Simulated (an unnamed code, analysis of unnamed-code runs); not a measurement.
## Formation energy and levels of the vacancy V_O (F centre) in SiO2 (P3_121)

Wanted: the transition levels of a vacancy in SiO2 (P3_121), from a cell of 72 host atoms with 1 O taken out.

Program: the unnamed code. Level of theory: place-levels on LDA runs: charge-transition levels and formation energies with image-charge correction and potential alignment at the atomic sites. Results are calculated unless marked as measured.

### Step 1. The structure

The cell holds 71 atoms: 24 Si and 47 O. Cell: a = 9.736 Å, b = 9.736 Å, c = 10.733 Å, α = 90.0°, β = 90.0°, γ = 120.0°. It derives from SiO2 (space group P3_121). Nearest the centre at fractional (0.294, 0.432, 0.556): Si12 at 1.61 Å, Si27 at 1.61 Å, O30 at 2.61 Å, O13 at 2.61 Å, O6 at 2.62 Å, O31 at 2.63 Å, O17 at 2.65 Å, O7 at 2.65 Å.

As a file:

```xyz
71
Lattice="9.7358 0.0000 0.0000 -4.8679 8.4314 0.0000 0.0000 0.0000 10.7330" Properties=species:S:1:pos:R:3 pbc="T T T"
Si    2.2631    0.0000    1.7888
Si   -1.1316    1.9599    3.5777
Si    1.3024    2.2558    0.0000
O     1.3305    1.1629    1.1859
O     3.1955    0.5708    2.9747
O     2.7758    2.4820    4.7635
O     0.3419    1.7337    4.1806
O    -1.1034    3.0528    2.3918
O     0.7616    3.6449    0.6029
Si    2.2631    0.0000    7.1553
Si   -1.1316    1.9599    8.9441
Si    1.3024    2.2558    5.3665
O     1.3305    1.1629    6.5524
O     3.1955    0.5708    8.3412
O     2.7758    2.4820   10.1300
O     0.3419    1.7337    9.5471
O    -1.1034    3.0528    7.7582
Si   -0.1708    4.2157    1.7888
Si   -3.5655    6.1756    3.5777
Si   -1.1316    6.4715    0.0000
O    -1.1034    5.3786    1.1859
O     0.7616    4.7865    2.9747
O     0.3419    6.6977    4.7635
O    -2.0921    5.9494    4.1806
O    -3.5374    7.2685    2.3918
O    -1.6724    7.8606    0.6029
Si   -0.1708    4.2157    7.1553
Si   -3.5655    6.1756    8.9441
Si   -1.1316    6.4715    5.3665
O    -1.1034    5.3786    6.5524
O     0.7616    4.7865    8.3412
O     0.3419    6.6977   10.1300
O    -2.0921    5.9494    9.5471
O    -3.5374    7.2685    7.7582
O    -1.6724    7.8606    5.9694
Si    7.1310    0.0000    1.7888
Si    3.7363    1.9599    3.5777
Si    6.1703    2.2558    0.0000
O     6.1984    1.1629    1.1859
O     8.0634    0.5708    2.9747
O     7.6437    2.4820    4.7635
O     5.2097    1.7337    4.1806
O     3.7644    3.0528    2.3918
O     5.6295    3.6449    0.6029
Si    7.1310    0.0000    7.1553
Si    3.7363    1.9599    8.9441
Si    6.1703    2.2558    5.3665
O     6.1984    1.1629    6.5524
O     8.0634    0.5708    8.3412
O     7.6437    2.4820   10.1300
O     5.2097    1.7337    9.5471
O     3.7644    3.0528    7.7582
O     5.6295    3.6449    5.9694
Si    4.6971    4.2157    1.7888
Si    1.3024    6.1756    3.5777
Si    3.7363    6.4715    0.0000
O     3.7644    5.3786    1.1859
O     5.6295    4.7865    2.9747
O     5.2097    6.6977    4.7635
O     2.7758    5.9494    4.1806
O     1.3305    7.2685    2.3918
O     3.1955    7.8606    0.6029
Si    4.6971    4.2157    7.1553
Si    1.3024    6.1756    8.9441
Si    3.7363    6.4715    5.3665
O     3.7644    5.3786    6.5524
O     5.6295    4.7865    8.3412
O     5.2097    6.6977   10.1300
O     2.7758    5.9494    9.5471
O     1.3305    7.2685    7.7582
O     3.1955    7.8606    5.9694
```

Screening for the image-charge correction: ε∞ = (2.48, 2.48, 2.52), ε0 = (4.62, 4.62, 4.84), from a response run on this crystal (DFPT, PBEsol) at that run's own cell.

The cell's shortest repeat is 9.7 Å.

### Step 2. Charge states

A transition level is the Fermi level at which two charge states cost the same, so each charge needs its own total energy, at its own relaxed structure.

Each atom starts 0.05 Å or so off its site in a random direction. Forces are taken at the zone centre alone. The cell holds 1 electron fewer than the neutral one, with a uniform background that keeps it neutral on the whole. The electron count is odd, so at least one spin is unpaired; this run locks the moment at 1 μB.

The sampling was tested on the host first: at the k-points planned (1x1x1 Gamma-centred) its energy lies 0.001 eV an atom from the dense-mesh value, under the bound of 0.02 eV set for this test; that bounds the host's error, not the defect's.

One state's input; the others differ in charge, spin, start and seed, and in occupations where the table says so.

qp1_M1.relax_smeared/input.yaml reads:

```yaml
crystal:
  lattice:
    - [4.86787855, 0.0, 0.0]
    - [-2.43393927, 4.21570649, 0.0]
    - [0.0, 0.0, 5.36648078]
  atoms:
    - { symbol: Si, position: [0.46491166, 0.0, 0.33333333] }
    - { symbol: Si, position: [0.0, 0.46491166, 0.66666667] }
    - { symbol: Si, position: [0.53508834, 0.53508834, 0.0] }
    - { symbol: O, position: [0.41124689, 0.27585145, 0.22098078] }
    - { symbol: O, position: [0.72414855, 0.13539543, 0.55431411] }
    - { symbol: O, position: [0.86460457, 0.58875311, 0.88764744] }
    - { symbol: O, position: [0.27585145, 0.41124689, 0.77901922] }
    - { symbol: O, position: [0.13539543, 0.72414855, 0.44568589] }
    - { symbol: O, position: [0.58875311, 0.86460457, 0.11235256] }
  supercell: [2, 2, 2]
  defects: [{ vacancy: 17 }]
total_charge: 1
basis:
  ecutwfc: 420
  xc_grid: 2
hamiltonian:
  xc: lda
kpoints:
  mp_grid: { grid: [1, 1, 1] }
magnetization:
  spin_polarized: true
  initial_magnetization: 1
  spin_locking: { lock_magnetization: hard }
scf:
  occupations: { method: fermi_dirac, width: 0.01 }
  max_iter: 100
output:
  forces: true
  charged_corrections: { epsilon: [2.48, 2.48, 2.52], static_epsilon: [4.62, 4.62, 4.84] }
relax:
  f_tol: 0.01
  max_steps: 80
  random_displacement: { amplitude: 0.05, seed: 4899 }
checkpoint:
  write: "../qp1_M1.relax_smeared.run"
  compress: false
  write_wavefunctions: true
  write_every: 100000
```

Launch:

```console
$ dft run input.yaml --threads 8 --pin off --max-ram 14131MiB --backend cpu --events-out ev --progress --plain --runs-dir out
```

The run of this state that the levels use, under LDA:

qp1_M1.point/input.yaml reads:

```yaml
crystal:
  checkpoint: "../qp1_M1.relax_smeared.run"
  host: checkpoint
total_charge: 1
basis:
  ecutwfc: 420
  xc_grid: 2
hamiltonian:
  xc: lda
kpoints:
  mp_grid: { grid: [1, 1, 1] }
magnetization:
  spin_polarized: true
  initial_magnetization: 1
  spin_locking: { lock_magnetization: hard }
scf:
  occupations: { method: fermi_dirac, width: 0.01 }
  max_iter: 100
output:
  forces: true
  eigenvalues: true
  charged_corrections:
    epsilon: [2.48, 2.48, 2.52]
    static_epsilon: [4.62, 4.62, 4.84]
    defect_position: [0.294377, 0.432302, 0.556176]
  eigenstates: { localisation: true }
  populations: true
  efg: {}
checkpoint:
  write: "../qp1_M1.point.run"
  compress: false
  write_wavefunctions: false
  write_every: 100000
```

Launch:

```console
$ dft run input.yaml --threads 8 --pin off --max-ram 14131MiB --backend cpu --events-out ev --progress --plain --runs-dir out
```

Relaxations under LDA at the zone centre alone; times on 8 threads of Arm Neoverse V2, shared host:

```tsv
charge	moment (μB)	occupations	outcome	steps	largest displacement against the far atoms (Å)	time
0	0	fermi-dirac	converged	8	0.59	20 s
+1	1	fermi-dirac	converged	11	0.48	46 s
+2	0	fermi-dirac	converged	15	1.40	37 s
```

Single points under LDA at the zone centre alone; times on 8 threads of Arm Neoverse V2, shared host:

```tsv
charge	moment (μB)	occupations	outcome	time
0	0	fermi-dirac	converged	4.9 s
+1	1	fermi-dirac	converged	12 s
+2	0	fermi-dirac	converged	4.8 s
```

Distances (Å) from the ideal centre to the nearest atoms after relaxation with LDA:

```tsv
charge	moment (μB)	1.	2.	3.	4.	5.	6.
0	0	Si 1.24	Si 1.42	O 2.09	O 2.42	O 2.44	O 2.45
+1	1	Si 1.52	Si 1.64	O 2.20	O 2.46	O 2.51	O 2.54
+2	0	Si 2.29	O 2.52	O 2.74	O 2.82	O 2.84	O 2.93
```

### Step 3. Placing the levels, LDA

A charged cell interacts with its images and the background, and its potential has another zero than the host's. place-levels removes the first by a point-charge model, screened by the static dielectric constant since the ions have relaxed around the charge, and the second by comparing potentials at atoms far from the defect.

The host is a run of the defect-free crystal in the same cutoffs, grids and k-points, so that basis and sampling errors cancel in part in the differences. The host is run in a cell of 9 atoms on a matching mesh. Its band edges are searched through the zone by a band path, so the gap is smaller than, or equal to, that on the mesh. Chemical potentials are energies per atom of O (O2 molecule), run with the same functional and cutoff.

levels.point.yaml reads:

```yaml
host:
  run: host.point.run
states: [q0.point.run, qp1_M1.point.run, qp2.point.run]
geometry_from:
  q0.point.run: q0.relax_smeared.run
  qp1_M1.point.run: qp1_M1.relax_smeared.run
  qp2.point.run: qp2.relax_smeared.run
  host.point.run: host.relax.run
chemical_potentials:
  O:
    energy: -552.351713
    dataset: "<sha256 of the dataset>"
epsilon: [2.48, 2.48, 2.52]
static_epsilon: [4.62, 4.62, 4.84]
vertical:
  - { from: qp1_M1.point.run, to: qp1_M1.point_neutral.run }
  - { from: qp2.point.run, to: qp2.point_neutral.run }
```

Launch:

```console
$ dft place-levels levels.point.yaml -- --threads 8 --pin off --max-ram 14131MiB
```

Wall time 0.33 s (8 threads of Arm Neoverse V2, shared host).

Then come: what a wrong or other choice does.

Q: Predict the gap of the host and level (plus 2/0).

Of the charges placed (0, +1 and +2), the lowest changes at 1.54 eV (+2/0) above the valence top, in a gap of 5.82 eV. (+2/0) passes over charge +1, which lies 1.19 eV above the two there; a lower structure or spin state of it, if missed, would change that. Charges above +2 and below 0 were not placed, so these runs say nothing of levels that involve them.

| Quantity | Value |
| --- | --- |
| gap of the host | 5.82 eV (LDA) |
| level (plus 2/plus 1) | 2.73 eV above the valence top, not a change between lowest states |
| level (plus 1/0) | 0.35 eV above the valence top, not a change between lowest states |
| level (plus 2/0) | 1.54 eV above the valence top |
| lowest of the charges placed, just above the valence top (0.02 eV) | +2 |
| lowest of the charges placed, just below the conduction bottom (0.02 eV) | 0 |
| lowest formation energy at mid-gap of the charges run, elemental references | 5.66 eV |

States placed: +2 at 0 μB; +1 at 1 μB; 0 at 0 μB. Other spin states or structures, where not listed, weren't placed. The program doubts the alignment of potentials for at least one state, a sign that the cell is small. Limits: sampling at the zone centre alone can move energies of charged and open-shell states by tenths of an eV or more in cells of this size; LDA makes the gap too small and tends to spread out bound carriers; where a gas molecule sets a chemical potential or the host's formation energy, its binding is uncorrected.

[Logs are printed without paths, hosts, clocks, repeated set-up lines and the standing remarks that a program may print on its own settings, such as how far it seeks lower states.]

[Hosts, paths, dates, database ids (printed as entryN), source tags and the programs' standing remarks are cut or masked in the printed files.]

[Where a table of states has a column of steps, it counts the stored structures, which are thinned; the runs took as many ionic steps or more.]

[A defect's name tells the site on which it was built; relaxed atoms can leave that site.]

[For some hosts the program warned that the k-mesh of the response run may be too coarse for force constants and the static dielectric constant; such warnings are not shown here.]
